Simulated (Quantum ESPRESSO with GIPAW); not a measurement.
# MgF2 (Sellaite): how strain moves the 25Mg line

GIPAW runs (PBEsol, plane-wave PAW from pslibrary 1.0.0 recipes, cutoffs 65 and 390 Ry, one 4×4×6 mesh for all shielding runs; Quantum ESPRESSO with GIPAW, a patched development version; no spin-orbit coupling, no macroscopic shape term) on MgF2 (Sellaite), space group P4_2/mnm before straining. The cell below is strained along the z axis of the cell given, with the other two held, and the atoms are relaxed in pw.x at each strain, zero included.

```
CELL_PARAMETERS angstrom
4.62500 0.00000 0.00000
0.00000 4.62500 0.00000
0.00000 0.00000 3.05200
ATOMIC_POSITIONS crystal
Mg 0.50000 0.50000 0.50000
Mg 0.00000 0.00000 0.00000
F 0.80300 0.19700 0.50000
F 0.69700 0.69700 0.00000
F 0.19700 0.80300 0.50000
F 0.30300 0.30300 0.00000
```

The cell is an entry of the Crystallography Open Database.

The bonds are those of Mg (atom 1; MgF6). One row is withheld.

```tsv
strain (%)	mean bond (Å)	σ_iso Mg (ppm)	σ_iso F (ppm)	span Mg (ppm)
-2	1.9772	554.79	347.30	13.6
-1.5	1.9809	555.61	347.57	13.9
-1	1.9845	?	?	?
0	1.9921	558.00	348.30	14.5
+0.5	1.9960	558.79	348.52	14.6
+1	1.9997	559.56	348.73	14.8
+2	2.0072	561.08	349.08	15.2
```

**Task.** Fit σ_iso of Mg against strain, judge whether a straight line is enough, and predict the withheld row at -1 %.

1. With n = 6: Σx = 0.000, Σy = 3347.83, Σx² = 11.5000, Σxy = 18.120.

2. Slope b = (nΣxy − ΣxΣy)/(nΣx² − (Σx)²) = 1.58 ppm per %, intercept a = (Σy − bΣx)/n = 557.97 ppm.

3. Residuals (run less line), in the order of the table: -0.03, +0.00, +0.03, +0.03, +0.01, -0.04 ppm. They bend in one sense; the largest is 0.7 % of the range of σ, so a line serves for most purposes and a parabola takes up the rest: σ = 558.00 + 1.572 x − 0.017 x², with residuals of 0.01 ppm or less.

4. At -1 % (inside the fitted range) the line gives 556.40 ppm and the parabola 556.42 ppm.

5. The run gives:

```tsv
strain (%)	mean bond (Å)	σ_iso Mg (ppm)	σ_iso F (ppm)	span Mg (ppm)
-1	1.9845	556.40	347.82	14.2
```

Prediction less run: the line misses by -0.00 ppm, the parabola by +0.02 ppm. By the parabola, a strain of +1 % changes σ of Mg by +1.56 ppm and one of −1 % by -1.59 ppm; the mean slope is +1.58 ppm per %, or 2.1 ppm for 0.01 Å of mean bond length. The shift moves the opposite way, scaled by the slope of a reference line. Over the table σ of F goes from 347.30 to 349.08 ppm. Zero strain is the database's lattice with relaxed atoms, not this functional's rest cell, and neither cutoff nor mesh was tested for the slopes. The omitted shape term, common to all sites, changes with strain too. This build of gipaw.x prints that it is not audited and that its numbers are no references by themselves. The relaxations ran on cheaper settings and stop at small residual forces, which adds noise that small residuals can't be told from. 25Mg is quadrupolar, so a real line also moves with the field gradient, which is not computed here.

Wall times in the study that this comes from, which may hold more runs than are used here (PBEsol, MgF2, 6 atoms), all on 4 MPI ranks of Arm Neoverse V1, shared host:

| program | run | k-mesh | cutoff | runs | wall time |
| --- | --- | --- | --- | --- | --- |
| Quantum ESPRESSO's pw.x | SCF | 4×4×6 | 65 Ry | 8 | 12 to 13 s each |
| Quantum ESPRESSO's pw.x | relaxation of atoms | 4×4×5 | 55 Ry | 1 | 9 s |
| Quantum ESPRESSO's gipaw.x | NMR shieldings | 4×4×6 | 65 Ry | 7 | 4.1 to 4.3 min each |
| Quantum ESPRESSO's pw.x | relaxation of atoms | 4×4×6 | 55 Ry | 6 | 13 to 31 s each |

Each time is that of one step. Some steps read the files of earlier runs, which need not all be listed here.

[Banner, clock, file and message-heading lines were taken out of the pw.x and gipaw.x logs.]

[Logs are printed without paths, hosts, clocks, repeated set-up lines and the standing remarks that a program may print on its own settings, such as how far it seeks lower states.]

[Hosts, paths, dates, database ids (printed as entryN), source tags and the programs' standing remarks are cut or masked in the printed files.]

[This study's Quantum ESPRESSO runs used a patched development version (8.0dev).]
